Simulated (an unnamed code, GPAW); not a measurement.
# PtSeS (model structure): what the settings do to the optical spectrum, part 2 of 2

How far do the settings move the optical read-outs of PtSeS (model structure)? The cell was made here by substitution or stacking, whether or not such a phase is known. The cell is first relaxed with the unnamed code.

GPAW 26.7.0; DFT, LDA, plane-wave PAW (GPAW data sets), scalar-relativistic, RPA, optical limit.

So far. Step 3 (Ground state): There is a gap, 1.62 eV on this mesh (points off the mesh can give less), so no carriers' term is needed. Step 6 (Fewer bands): The static polarisability goes from 6.38 to 6.27 Å.

### Step 8. Broadening, 0.5 eV

Only the lines' width or shape changes, not the transitions.

This step: DFT, LDA, plane-wave PAW (GPAW data sets), scalar-relativistic, RPA, optical limit (GPAW 26.7.0).

Input file df.py:

```python
from gpaw.response.df import DielectricFunction

df = DielectricFunction('full.gpw', frequencies={'type': 'nonlinear', 'domega0': 0.03, 'omega2': 8},
                        ecut=50,
                        eta=0.5,
                        nbands=50,
                        truncation='2D',
                        txt='df.txt')
for direction in ['x']:
    df.get_polarizability(xc='RPA', direction=direction, filename=f'df_{direction}.csv')
```

Command:

```
$ OMP_NUM_THREADS=1 python df.py
```

Numbers of over 12 decimals in the logs are rounded to 6 here.

The log of the run:

```text
Using integrator: PointIntegrator
NonLinearFrequencyDescriptor(from 0.000 to 75.033 eV, 513 points)
Nonperiodic BCs:  [False False  True]
Using integrator: PointIntegrator
NonLinearFrequencyDescriptor(from 0.000 to 75.033 eV, 513 points)
Nonperiodic BCs:  [False False  True]

Calculating chi0 body with:
    Ground state adapter containing:
    Number of spins: 1
    Number of kpoints: 324
    Number of irreducible kpoints: 37
    Number of completely occupied states: 14
    Number of partially occupied states: 14

    Linear response parametrization:
    q_c: [0.0, 0.0, 0.0]
[...]
Calculating chi0 optical extensions with:
    Ground state adapter containing:
    Number of spins: 1
    Number of kpoints: 324
    Number of irreducible kpoints: 37
    Number of completely occupied states: 14
    Number of partially occupied states: 14

    Linear response parametrization:
    Number of frequency points: 513
    Planewave cutoff: 50.0
    Number of bands: 50
    Number of planewaves: 153
    Broadening (eta): 0.5
Integrating chi0 head and wings.

Symmetries of q_c:
    Direct symmetries (Uq -> q): 6
    Indirect symmetries (TUq -> q): 6
In total 12 allowed symmetries.

37 groups of equivalent kpoints. 88.580247% reduction.

Integral kind: spectral function wings
```

Read-outs, printed or worked out from the files:

| Item | Value |
| --- | --- |
| static polarisability along x | 6.148 Å |
| strongest absorbance peak | 6.992 eV |
| peak absorbance | 11.65 % |

The absorbance of the free sheet has structure finer than the step of the table below, so its rows give means over 0.5 eV, whole bins alone (the curve runs from 0 to 18.0 eV). Peaks (eV: height): base run 1.84: 13.7, 2.24: 14.3, 3.06: 13.6, 3.34: 11.6, 6.49: 16.7, 6.99: 15.2, 7.61: 16.2; broadening, 0.5 eV 3.10: 8.99, 6.99: 11.7, 12.34: 8.11.

The runs together. Absorbance of the free sheet against photon energy; means over each step:

```tsv
photon energy (eV)	base run (%)	broadening, 0.5 eV (%)
0.5	0.0206	0.176
1.0	0.130	0.918
1.5	2.92	3.31
2.0	12.2	6.94
2.5	9.48	8.39
3.0	11.1	8.90
3.5	9.08	8.71
4.0	8.98	8.22
4.5	7.25	7.53
5.0	5.66	7.13
5.5	6.44	7.51
6.0	8.43	8.85
6.5	13.1	10.8
7.0	14.0	11.6
7.5	13.6	11.2
8.0	9.32	9.45
8.5	6.07	7.47
9.0	4.46	6.29
9.5	4.87	6.02
10.0	5.95	6.30
10.5	6.41	6.59
11.0	6.26	6.87
11.5	7.93	7.50
12.0	8.94	8.02
12.5	8.89	8.07
13.0	8.23	7.72
13.5	7.00	7.03
14.0	6.21	6.35
14.5	5.39	5.80
15.0	4.83	5.41
15.5	5.20	5.26
16.0	4.95	5.14
16.5	4.96	5.00
17.0	4.88	4.84
17.5	4.57	4.58
```

The static polarisability goes from 6.38 to 6.15 Å.

### Step 9. Local-field cutoff, 20 eV

The size of the dielectric matrix is changed.

Input file df.py:

```python
from gpaw.response.df import DielectricFunction

df = DielectricFunction('full.gpw', frequencies={'type': 'nonlinear', 'domega0': 0.03, 'omega2': 8},
                        ecut=20,
                        eta=0.05,
                        nbands=50,
                        truncation='2D',
                        txt='df.txt')
for direction in ['z']:
    df.get_polarizability(xc='RPA', direction=direction, filename=f'df_{direction}.csv')
```

Command:

```
$ OMP_NUM_THREADS=1 python df.py
```

The log of the run:

```text
Using integrator: PointIntegrator
NonLinearFrequencyDescriptor(from 0.000 to 75.033 eV, 513 points)
Nonperiodic BCs:  [False False  True]
Using integrator: PointIntegrator
NonLinearFrequencyDescriptor(from 0.000 to 75.033 eV, 513 points)
Nonperiodic BCs:  [False False  True]

Calculating chi0 body with:
    Ground state adapter containing:
    Number of spins: 1
    Number of kpoints: 324
    Number of irreducible kpoints: 37
    Number of completely occupied states: 14
    Number of partially occupied states: 14

    Linear response parametrization:
    q_c: [0.0, 0.0, 0.0]
[...]
Calculating chi0 optical extensions with:
    Ground state adapter containing:
    Number of spins: 1
    Number of kpoints: 324
    Number of irreducible kpoints: 37
    Number of completely occupied states: 14
    Number of partially occupied states: 14

    Linear response parametrization:
    Number of frequency points: 513
    Planewave cutoff: 20.0
    Number of bands: 50
    Number of planewaves: 55
    Broadening (eta): 0.05
Integrating chi0 head and wings.

Symmetries of q_c:
    Direct symmetries (Uq -> q): 6
    Indirect symmetries (TUq -> q): 6
In total 12 allowed symmetries.

37 groups of equivalent kpoints. 88.580247% reduction.

Integral kind: spectral function wings
```

The local-field cutoff is low, so local fields may not be converged.

The Im polarisability per area has structure finer than the step of the table below, so its rows give means over 0.5 eV, whole bins alone (the curve runs from 0 to 18.0 eV). Peaks (eV: height): base run 2.51: 0.0984, 4.38: 0.0776, 8.09: 0.184, 13.25: 0.267, 14.77: 0.301, 17.94: 0.380; local-field cutoff, 20 eV 2.51: 0.0977, 4.38: 0.0782, 8.09: 0.175, 12.92: 0.251, 14.77: 0.264, 17.94: 0.385.

The runs together. Table of Im polarisability per area by photon energy; means over each step:

```tsv
photon energy (eV)	base run (Å)	local-field cutoff, 20 eV (Å)
0.5	3.3e-4	3.3e-4
1.0	8.6e-4	8.6e-4
1.5	0.00531	0.00560
2.0	0.0339	0.0345
2.5	0.0708	0.0709
3.0	0.0431	0.0418
3.5	0.0380	0.0377
4.0	0.0635	0.0630
4.5	0.0626	0.0624
5.0	0.0180	0.0176
5.5	0.0183	0.0184
6.0	0.0722	0.0722
6.5	0.121	0.118
7.0	0.125	0.119
7.5	0.120	0.115
8.0	0.142	0.136
8.5	0.113	0.106
9.0	0.117	0.113
9.5	0.122	0.112
10.0	0.118	0.103
10.5	0.109	0.101
11.0	0.128	0.115
11.5	0.151	0.135
12.0	0.147	0.132
12.5	0.172	0.159
13.0	0.241	0.232
13.5	0.220	0.196
14.0	0.219	0.197
14.5	0.264	0.238
15.0	0.249	0.214
15.5	0.233	0.197
16.0	0.207	0.194
16.5	0.224	0.219
17.0	0.249	0.258
17.5	0.329	0.335
```

### Step 10. Coarser mesh, 12×12×1

A change of the response mesh tests the sum over the zone.

This step: DFT, LDA, plane-wave PAW (GPAW data sets), scalar-relativistic, bands at fixed density (GPAW 26.7.0).

Input file nscf.py:

```python
from ase.dft.bandgap import bandgap
from gpaw import GPAW, FermiDirac

calc = GPAW('gs.gpw').fixed_density(kpts={'size': (12, 12, 1), 'gamma': True}, nbands=56, convergence={'bands': 50},
                                    occupations=FermiDirac(0.001), txt='nscf.txt')
print('gap (eV)', bandgap(calc, output=None)[0])
print('direct gap (eV)', bandgap(calc, direct=True, output=None)[0])
print('top band over the Fermi level (eV)', min(calc.get_eigenvalues(kpt=k)[49] for k in range(len(calc.get_ibz_k_points()))) - calc.get_fermi_level())
calc.write('full.gpw', mode='all')
```

Command:

```
$ OMP_NUM_THREADS=1 python nscf.py
```

The log of the run:

```text
Diagonalizing LCAO Hamiltonian
Converting LCAO to pw mode
convergence criteria:
- Maximum integral of absolute [eigenst]ate change: 4e-08 eV^2 / valence electron
maximum number of iterations: 150

SCF iterations
|iter     |      energy | eigst |  dens |
|iter:   1||             | +3.45 |       |
|iter:   2||             | +2.03 |       |
|iter:   3||             | +1.11 |       |
[...]
|iter:  14||             | -6.58 |       |
|iter:  15||             | -7.04 |       |
|iter:  16||             | -7.50c|       |
SCF steps: 16
  __  _  _
 | _ |_)|_||  |
 |__||  | ||/\| - 26.7.0

Versions:
  Python: 3.12.14
  ASE:    3.29.0
  Numpy:  2.5.5
  Scipy:  1.18.1
  Libxc:  7.0.0

Input parameters:
  mode=PW(ecut=450.000000),
  convergence={'bands': 50},
  gpts=array([18, 18, 96]),
  kpts=MonkhorstPack(size=(12, 12, 1), gamma=True),
  maxiter=150,
  nbands=56,
  occupations=Occupations(name='fermi-dirac', width=0.001, fixmagmom=False),
  parallel={},
  xc=XC(name='LDA')

--- standard output ---
gap (eV) 1.514266
direct gap (eV) 1.691901
top band over the Fermi level (eV) 18.104823
```

Numbers from this step:

| Property | Result |
| --- | --- |
| gap on the k-mesh | 1.514 eV |
| direct gap on the mesh | 1.692 eV |

Against step 4 (now k-mesh 12×12×1), the direct gap on the mesh goes from 1.61 eV to 1.69 eV.

### Step 11. Dielectric function on the coarser mesh, 12×12×1

The spectrum is a sum over the zone, so the mesh is the first thing to converge.

This step: DFT, LDA, plane-wave PAW (GPAW data sets), scalar-relativistic, RPA, optical limit (GPAW 26.7.0).

Input file df.py:

```python
from gpaw.response.df import DielectricFunction

df = DielectricFunction('full.gpw', frequencies={'type': 'nonlinear', 'domega0': 0.03, 'omega2': 8},
                        ecut=50,
                        eta=0.05,
                        nbands=50,
                        truncation='2D',
                        txt='df.txt')
for direction in ['x']:
    df.get_polarizability(xc='RPA', direction=direction, filename=f'df_{direction}.csv')
```

Command:

```
$ OMP_NUM_THREADS=1 python df.py
```

The log of the run:

```text
Using integrator: PointIntegrator
NonLinearFrequencyDescriptor(from 0.000 to 75.033 eV, 513 points)
Nonperiodic BCs:  [False False  True]
Using integrator: PointIntegrator
NonLinearFrequencyDescriptor(from 0.000 to 75.033 eV, 513 points)
Nonperiodic BCs:  [False False  True]

Calculating chi0 body with:
    Ground state adapter containing:
    Number of spins: 1
    Number of kpoints: 144
    Number of irreducible kpoints: 19
    Number of completely occupied states: 14
    Number of partially occupied states: 14

    Linear response parametrization:
    q_c: [0.0, 0.0, 0.0]
[...]
Calculating chi0 optical extensions with:
    Ground state adapter containing:
    Number of spins: 1
    Number of kpoints: 144
    Number of irreducible kpoints: 19
    Number of completely occupied states: 14
    Number of partially occupied states: 14

    Linear response parametrization:
    Number of frequency points: 513
    Planewave cutoff: 50.0
    Number of bands: 50
    Number of planewaves: 153
    Broadening (eta): 0.05
Integrating chi0 head and wings.

Symmetries of q_c:
    Direct symmetries (Uq -> q): 6
    Indirect symmetries (TUq -> q): 6
In total 12 allowed symmetries.

19 groups of equivalent kpoints. 86.805556% reduction.

Integral kind: spectral function wings
```

This step gave:

- static polarisability along x: 6.347 Å

The sum runs over mesh points 0.17 Å⁻¹ apart with no interpolation, so peaks are partly noise of the mesh and static values carry its error.

The absorbance of the free sheet has structure finer than the step of the table below, so its rows give means over 0.5 eV, whole bins alone (the curve runs from 0 to 18.0 eV). Peaks (eV: height): base run 1.84: 13.7, 2.24: 14.3, 3.06: 13.6, 3.34: 11.6, 6.49: 16.7, 6.99: 15.2, 7.61: 16.2; dielectric function on the coarser mesh, 12×12×1 1.95: 18.3, 2.17: 15.1, 2.94: 14.7, 3.98: 15.8, 6.71: 15.5, 7.10: 15.4, 7.61: 15.8.

The runs together. The absorbance of the free sheet by photon energy; means over each step:

```tsv
photon energy (eV)	base run (%)	dielectric function on the coarser mesh, 12×12×1 (%)
0.5	0.0206	0.0200
1.0	0.130	0.123
1.5	2.92	2.51
2.0	12.2	13.0
2.5	9.48	8.29
3.0	11.1	11.3
3.5	9.08	9.24
4.0	8.98	8.79
4.5	7.25	7.35
5.0	5.66	5.87
5.5	6.44	6.15
6.0	8.43	8.61
6.5	13.1	13.3
7.0	14.0	13.9
7.5	13.6	13.5
8.0	9.32	9.10
8.5	6.07	6.33
9.0	4.46	4.29
9.5	4.87	5.07
10.0	5.95	5.84
10.5	6.41	6.63
11.0	6.26	6.11
11.5	7.93	7.94
12.0	8.94	8.80
12.5	8.89	8.99
13.0	8.23	8.10
13.5	7.00	7.00
14.0	6.21	6.39
14.5	5.39	5.32
15.0	4.83	4.82
15.5	5.20	5.22
16.0	4.95	4.96
16.5	4.96	4.90
17.0	4.88	4.88
17.5	4.57	4.62
```

The static polarisability goes from 6.38 to 6.35 Å.

### Step 12. The ladder

Missteps, static runs and runs along another axis are left out of this table.

The runs compared:

```tsv
no.	run	static polarisability along x (Å)
1	dielectric function, RPA	6.381
2	fewer bands	6.274
3	broadening, 0.5 eV	6.148
4	dielectric function on the coarser mesh, 12×12×1	6.347
```

### Step 13. Outcome

| Property | Result |
| --- | --- |
| static polarisability along x | 6.38 Å |

What this shows: The static polarisability, missteps apart, moves most in “broadening, 0.5 eV” (-4 %) and “fewer bands” (-2 %). It changes by under 1 % in “dielectric function on the coarser mesh, 12×12×1”. On the mesh the gap is 1.50 eV and the least direct gap 1.61 eV, so on this mesh the band edges lie at different points. Across the runs of step 12 the static polarisability along x runs from 6.15 Å (broadening, 0.5 eV) to 6.38 Å (dielectric function, RPA). Excitons and phonon-assisted transitions are missing; LDA gaps are as a rule too small, which pulls the onset down and the polarisability up. Spin-orbit coupling is left out although heavy atoms are present. The curves end at 18 eV, about where the summed bands run out. GPAW gives the polarisability directly, with the Coulomb interaction cut off across the sheet. In this version of GPAW the matrix elements of the optical limit are incomplete, which can lower ε − 1 by up to a tenth where first-row anions or d states rule, and shift it by more in d metals. In the base run the sum runs over mesh points 0.11 Å⁻¹ apart with no interpolation, so peaks are partly noise of the mesh and static values carry its error.

[Machine, clock and banner lines and Python warnings are left out of the logs.]

[Logs are printed without paths, hosts, clocks, repeated set-up lines and the standing remarks that a program may print on its own settings, such as how far it seeks lower states.]

[Hosts, paths, dates, database ids (printed as entryN), source tags and the programs' standing remarks are cut or masked in the printed files.]
